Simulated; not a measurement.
**O_i (6-fold void) in ZrO2 (P2_1/c), charge −1**

Wanted: the geometry of O_i (6-fold void) at charge −1 in ZrO2 (P2_1/c), and the states that it brings. We take a cell of 96 host atoms with 1 O put in.

Program: an electronic-structure code. Level of theory: plane-wave PAW DFT, r2SCAN; relaxation and single points of a defect supercell at fixed charge in a uniform background. Results are calculated unless marked as measured.

## (1) The structure

The cell holds 97 atoms: 32 Zr and 65 O. Its edges and angles: a = 10.304 Å, b = 10.454 Å, c = 10.658 Å, α = 90.0°, β = 99.4°, γ = 90.0°. It derives from ZrO2 (space group P2_1/c). Nearest the centre at fractional (0.042, 0.491, 0.255): O97 at 0.00 Å, Zr28 at 2.04 Å, O59 at 2.04 Å, O30 at 2.04 Å, O29 at 2.04 Å, O60 at 2.07 Å, O8 at 2.25 Å, Zr49 at 2.57 Å. The cell carries charge −1.

Screening for the image-charge correction: ε∞ = principal values (4.99, 5.46, 5.48), ε0 = principal values (17.55, 22.75, 24.92), computed on the host (DFPT, PBEsol, on the r2SCAN cell), and a cell off the functional's own equilibrium shifts the ionic part.

The cell's shortest repeat is 10.3 Å.

Spin is on, and the cell's moment is fixed at 1 μB.

## (2) Relaxation, r2SCAN

Each atom starts 0.05 Å or so off its site in a random direction. Forces are taken at one point at (¼, ¼, ¼). The cell holds 1 electron more than the neutral one, with a uniform background that keeps it neutral on the whole. The electron count is odd, so at least one spin is unpaired; this run locks the moment at 1 μB.

The input, qm1_M1.relax/input.yaml:

```yaml
crystal:
  lattice:
    - [5.15224347, 0.0, 0.0017641]
    - [0.0, 5.22701853, 0.0]
    - [-0.87177069, 0.0, 5.25741767]
  atoms:
    - { symbol: Zr, position: [0.72385629, 0.95788826, 0.79024022] }
    - { symbol: Zr, position: [0.72385629, 0.54211174, 0.29024022] }
    - { symbol: Zr, position: [0.27614371, 0.45788826, 0.70975978] }
    - { symbol: Zr, position: [0.27614371, 0.04211174, 0.20975978] }
    - { symbol: O, position: [0.06920478, 0.16631111, 0.84402482] }
    - { symbol: O, position: [0.06920478, 0.33368889, 0.34402482] }
    - { symbol: O, position: [0.55039683, 0.25737203, 0.02209313] }
    - { symbol: O, position: [0.44960317, 0.75737203, 0.47790687] }
    - { symbol: O, position: [0.55039683, 0.24262797, 0.52209313] }
    - { symbol: O, position: [0.44960317, 0.74262797, 0.97790687] }
    - { symbol: O, position: [0.93079522, 0.66631111, 0.65597518] }
    - { symbol: O, position: [0.93079522, 0.83368889, 0.15597518] }
  supercell: [2, 2, 2]
  defects:
    - { interstitial: { symbol: O, position: [0.042245, 0.490765, 0.254874] } }
total_charge: -1
basis:
  ecutwfc: 500
  xc_grid: 2
hamiltonian:
  xc: r2scan
  pseudopotentials: { kind: paw, paw: { folder: soft_1 } }
kpoints:
  mp_grid: { grid: [1, 1, 1], shift: [0.25, 0.25, 0.25] }
magnetization:
  spin_polarized: true
  initial_magnetization: 1
  spin_locking: { lock_magnetization: hard }
scf:
  occupations: { method: fixed }
  max_iter: 60
output:
  forces: true
  charged_corrections:
    epsilon: [[5.41, 0.0, 0.17], [0.0, 5.46, 0.0], [0.17, 0.0, 5.06]]
    static_epsilon: [[24.57, 0.0, 1.56], [0.0, 22.75, 0.0], [1.56, 0.0, 17.9]]
relax:
  f_tol: 0.02
  max_steps: 80
  random_displacement: { amplitude: 0.05, seed: 2529 }
checkpoint:
  write: "../qm1_M1.relax.run"
  compress: false
  write_wavefunctions: true
  write_every: 100000
```

The run is started by

```console
$ dft run input.yaml --threads 32 --pin off --max-ram 56524MiB --backend cuda --events-out ev --progress --plain --runs-dir out --max-vram 78GiB
```

What it wrote:

```text
[... repeated set-up lines and file paths are left out, and long positions are rounded to six places ...]
Warning: This run holds its total moment fixed (magnetization.spin_locking.lock_magnetization: hard) and mixes its density by anderson or broyden (scf.mixing.algorithm, typed or taken by auto). Slabs  [...]
Engine: dft, aarch64-unknown-linux-gnu
[...]
Pseudopotential: Zr, paw, valence charge 12, recommended cutoff 500 eV (meta_gga), soft_1/Zr.paw
Pseudopotential: O, paw, valence charge 6, recommended cutoff 500 eV (meta_gga), soft_1/O.paw
Functional definition: r2SCAN
[...]
Crystal: 97 atoms, lattice volume = 1132.759 Å³
Basis set: ecut = 500 eV, 28759 PW (Γ), exchange–correlation on 160×160×160 points (8 copies of the dense FFT grid, shifted against one another)
Bands: 485, of which v1, the nominal top of the filled ones, is band 388 counted from 1 (387 counted from 0)
[...]
k-points: 1
[...]
SCF 1 converged in 13 iterations: F = -171371.670879 eV  dr2 = 1.63e-6
[...]
relax step   1: F+E_penalty+E_count = -171371.67087861 eV  Δ(F+E_penalty+E_count) = +0.000e0 eV  max|allowed force component| = 4.177e0 eV/Å  Δτ_max = 0.0000 Å  (13 SCF iters, dr2 threshold 1.00e-5 eV [...]
[... the SCF cycles and remarks between the steps are left out from here to the last step ...]
relax step   7: F+E_penalty+E_count = -171376.72474152 eV  Δ(F+E_penalty+E_count) = -3.561e-2 eV  max|allowed force component| = 3.188e-1 eV/Å  Δτ_max = 0.1037 Å  (8 SCF iters, dr2 threshold 2.86e-5 e [...]
[...]
SCF 9 converged in 8 iterations: F = -171376.768322 eV  dr2 = 1.30e-6
[...]
relax step  10: F+E_penalty+E_count = -171376.77155955 eV  Δ(F+E_penalty+E_count) = -3.237e-3 eV  max|allowed force component| = 1.042e-1 eV/Å  Δτ_max = 0.0245 Å  (7 SCF iters, dr2 threshold 2.50e-6 e [...]
[...]
SCF 12 converged in 9 iterations: F = -171376.773366 eV  dr2 = 1.93e-8
[...]
SCF converged after 2 iterations
[...]
```

It took 18 s on 1 × NVIDIA GB200 with 32 threads of Arm Neoverse V2, shared host; peak memory 3 GiB; 65 s of CPU time.

Relaxation path:

| step | energy less that of the first step (eV) | largest force component (eV/Å) |
| --- | --- | --- |
| 1 | 0.0000 | 4.1769 |
| 2 | -3.5817 | 1.3945 |
| 3 | -4.5589 | 0.6854 |
| 4 | -4.9807 | 0.2160 |
| 5 | -5.0020 | 0.1143 |
| 6 | -5.0182 | 0.3195 |
| 7 | -5.0539 | 0.3188 |
| 8 | -5.0830 | 0.1387 |
| 9 | -5.0974 | 0.1149 |
| 10 | -5.1007 | 0.1042 |
| 11 | -5.1021 | 0.0286 |
| 12 | -5.1025 | 0.0158 |

The atoms that moved most (Å, from the sites as typed, ahead of the random displacement, the mean shift of all atoms taken out):

| atom | dx | dy | dz | length |
| --- | --- | --- | --- | --- |
| O29 | -0.250 | 0.445 | 0.476 | 0.698 |
| O97 | -0.083 | 0.523 | 0.141 | 0.548 |
| O30 | 0.155 | 0.305 | -0.246 | 0.421 |
| O42 | -0.096 | -0.127 | 0.261 | 0.306 |
| Zr49 | 0.184 | 0.101 | -0.036 | 0.213 |
| O60 | 0.030 | -0.163 | -0.116 | 0.202 |
| Zr27 | -0.075 | -0.087 | -0.037 | 0.121 |
| O59 | -0.034 | -0.092 | 0.043 | 0.107 |

The largest force component ends at 0.0158 eV/Å, within the tolerance of 0.02 eV/Å. The energy fell by 5.10 eV, counted from the randomly displaced start.

Neighbours of O97 at the end:

| atom | distance (Å) |
| --- | --- |
| O30 | 2.076 |
| Zr28 | 2.109 |
| Zr27 | 2.230 |
| Zr49 | 2.313 |
| O29 | 2.336 |
| O59 | 2.515 |
| O60 | 2.597 |
| O33 | 2.659 |
| O8 | 2.704 |

## (3) Single point

The relaxed structure is kept and the sampling changed to a 2×2×2 shifted mesh. This run also reports how far each state near the gap is spread, and the spin density at the nuclei.

The sampling is now a 2×2×2 shifted mesh.

The input, qm1_M1.point/input.yaml:

```yaml
crystal:
  checkpoint: "../qm1_M1.relax.run"
  host: checkpoint
total_charge: -1
basis:
  ecutwfc: 500
  xc_grid: 2
hamiltonian:
  xc: r2scan
  pseudopotentials: { kind: paw, paw: { folder: soft_1 } }
kpoints:
  mp_grid: { grid: [2, 2, 2], shift: [0.5, 0.5, 0.5] }
magnetization:
  spin_polarized: true
  initial_magnetization: 1
  spin_locking: { lock_magnetization: hard }
scf:
  occupations: { method: fermi_dirac, width: 0.01 }
  max_iter: 60
output:
  forces: true
  eigenvalues: true
  charged_corrections:
    epsilon: [[5.41, 0.0, 0.17], [0.0, 5.46, 0.0], [0.17, 0.0, 5.06]]
    static_epsilon: [[24.57, 0.0, 1.56], [0.0, 22.75, 0.0], [1.56, 0.0, 17.9]]
    defect_position: [0.042245, 0.490765, 0.254874]
  eigenstates: { localisation: true }
  populations: true
  efg: {}
checkpoint:
  read: "../qm1_M1.relax.run"
  write: "../qm1_M1.point.run"
  compress: false
  write_wavefunctions: false
  write_every: 100000
```

What it wrote:

```text
[...]
crystal.checkpoint: the structure is that of <dir>, a `relax` run, at its step 12: its result, under r2scan at a charge of -1 e; 97 atoms read, 0 with a starting moment; crystal.structure_sha256 for t [...]
Zr: output.efg is read without spin–orbit coupling, which moves field gradients at and beside such atoms by some per cent and up to a factor of two; PAW files take it under magnetization.noncollinear  [...]
[...]
Crystal: 97 atoms, lattice volume = 1132.759 Å³
Basis set: ecut = 500 eV, 28759 PW (Γ), exchange–correlation on 160×160×160 points (8 copies of the dense FFT grid, shifted against one another)
[...]
k-points: 4 of 8 (time reversal used)
[...]
SCF iter   1: F=—  HF=-171376.763864 eV  |F-HF|=—  |Δ(HF+E_count)|=         —  Δρ=2.37e-5 (↑2.21e-5 ↓2.37e-5)  dr2=1.57e-5  dr2_τ=2.50e-7  dr2_m=2.61e-7  M=1.000 μB ∫|m|=1.206 μB  β_m=1.20  ethr=7.48e [...]
[...]
SCF 1 converged in 5 iterations: F = -171376.764413 eV  dr2 = 4.27e-8
[...]
SCF converged after 5 iterations
[...]
--- Löwdin populations: 97 sites ---
[...]
spilling = 0.004184 (of n_electrons = 775.000000)
[...]
```

The job ended after 11 s (1 × NVIDIA GB200 with 32 threads; peak memory 4 GiB).

Under r2SCAN at a 2×2×2 shifted mesh the largest force component on this structure is 0.02 eV/Å.

From eigenstates.tsv, first k-point; energies on the run's zero. The participation number counts the atoms that a state is spread over, of 97; bands count from 0.

| spin | band | energy (eV) | occupation | participation | largest share on | share |
| --- | --- | --- | --- | --- | --- | --- |
| down | 381 | 9.722 | 1.00 | 46.4 | O42 | 0.05 |
| down | 382 | 9.787 | 1.00 | 50.3 | O47 | 0.04 |
| down | 383 | 9.814 | 1.00 | 42.7 | O97 | 0.07 |
| down | 384 | 9.956 | 1.00 | 20.1 | O5 | 0.08 |
| down | 385 | 10.009 | 1.00 | 20.6 | O53 | 0.07 |
| down | 386 | 10.419 | 1.00 | 5.6 | O29 | 0.33 |
| down | 387 | 12.219 | 0.00 | 3.0 | O97 | 0.48 |
| down | 388 | 14.413 | 0.00 | 57.9 | Zr63 | 0.04 |
| down | 389 | 14.509 | 0.00 | 57.4 | Zr73 | 0.04 |
| down | 390 | 14.565 | 0.00 | 58.1 | Zr49 | 0.04 |
| down | 391 | 14.671 | 0.00 | 52.4 | Zr49 | 0.06 |
| up | 382 | 9.764 | 1.00 | 59.6 | O35 | 0.04 |
| up | 383 | 9.778 | 1.00 | 42.1 | O47 | 0.05 |
| up | 384 | 9.915 | 1.00 | 21.5 | O71 | 0.07 |
| up | 385 | 10.004 | 1.00 | 21.3 | O53 | 0.07 |
| up | 386 | 10.160 | 1.00 | 7.1 | O97 | 0.25 |
| up | 387 | 10.344 | 1.00 | 6.3 | O29 | 0.31 |
| up | 388 | 14.412 | 0.00 | 58.0 | Zr63 | 0.04 |
| up | 389 | 14.507 | 0.00 | 58.0 | Zr73 | 0.04 |
| up | 390 | 14.559 | 0.00 | 58.0 | Zr49 | 0.04 |
| up | 391 | 14.668 | 0.00 | 51.6 | Zr49 | 0.06 |
| up | 392 | 14.739 | 0.00 | 52.6 | Zr87 | 0.04 |

Under r2SCAN at the first k-point of a 2×2×2 shifted mesh, the highest filled state is spin down, spread over 6 of 97 atoms, and the lowest empty one, 1.80 eV above it, is spin down, spread over 3 of 97 atoms.

The largest moments in the atoms' spheres: O97 0.53, O30 0.36, O59 0.04, O84 0.02, O29 0.01, Zr28 -0.01 μB.

Contact couplings A = (2/3) μ0 ge μB gN μN ρs / (2S h), for each element's most abundant magnetic isotope:

| atom | isotope | distance from the centre (Å) | contact spin density (e/Å³) | A (MHz) |
| --- | --- | --- | --- | --- |
| O97 | 17O | 0.55 | 0.772 | -69.4 |
| O30 | 17O | 2.42 | 0.629 | -56.5 |
| Zr28 | 91Zr | 1.95 | -0.260 | 16.1 |
| Zr27 | 91Zr | 2.71 | -0.204 | 12.6 |
| O59 | 17O | 2.15 | 0.111 | -9.9 |
| Zr74 | 91Zr | 3.63 | -0.115 | 7.1 |
| O84 | 17O | 4.93 | 0.0677 | -6.1 |
| Zr49 | 91Zr | 2.40 | -0.0895 | 5.5 |
| O8 | 17O | 2.32 | 0.0349 | -3.1 |
| O32 | 17O | 4.50 | 0.0199 | -1.8 |

From the caveats of place-levels on the r2SCAN run of this state at a 2×2×2 shifted mesh, each cut to its opening words:

- charge −1 (1 μB): its displacements don't fall off away from the defect: farther atoms stand 0.029 Å off the host's places
- charge −1 (1 μB): flagged: stability check not made

## (4) Summary of results

| Property | Result |
| --- | --- |
| charge | −1 |
| total moment | 1.00 μB, locked in the input |
| energy gained in the first finished relaxation of this state as set up | 5.10 eV, from the start as set up |
| largest displacement from the places given at the start | 0.70 Å |
| neighbours of O97 | O 2.08, Zr 2.11, Zr 2.23, Zr 2.31, O 2.34, O 2.52 Å |
| highest filled state at the first k-point | spin down, spread over 6 of 97 atoms |
| lowest empty state at the first k-point | 1.80 eV above it, spin down, spread over 3 of 97 atoms |
| largest moment in an atom's sphere | 0.53 μB on O97 |
| largest contact hyperfine coupling | -69 MHz (17O, O97) |

What this shows: At charge −1 the cell relaxes by 5.10 eV from its start (a figure that depends in part on that start) in its first finished relaxation; after the last one (r2SCAN) atoms stand up to 0.70 Å from the places given at the start; at the first k-point the highest filled state is spread over 6 of 97 atoms and the lowest empty one lies 1.80 eV above it. place-levels (r2SCAN) holds charge −1 at 1 μB, and puts (0/−1) at 2.00 eV (no change of the lowest state) and (−1/−2) at 1.23 eV (no change of the lowest state) above the valence top, with a gap of 4.16 eV. The energy fell by 5.102 eV from the randomly displaced start; against the sites as typed, O29 ends farthest off, by 0.70 Å, once the mean shift is taken out. Against a neutral run at the same places, place-levels reads the difference in charge as narrow (1.33 Å where it is widest against the cell, wide from 1.81 Å); the carrier so read can be that of either run. What this leaves open: r2SCAN makes the gap too small and tends to spread out bound carriers.

[Logs are printed without paths, hosts, clocks, repeated set-up lines and the standing remarks that a program may print on its own settings, such as how far it seeks lower states.]

[Hosts, paths, dates, database ids (printed as entryN), source tags and the programs' standing remarks are cut or masked in the printed files.]

[A defect's name tells the site on which it was built; relaxed atoms can leave that site.]

[For some hosts the program warned that the k-mesh of the response run may be too coarse for force constants and the static dielectric constant; such warnings are not shown here.]
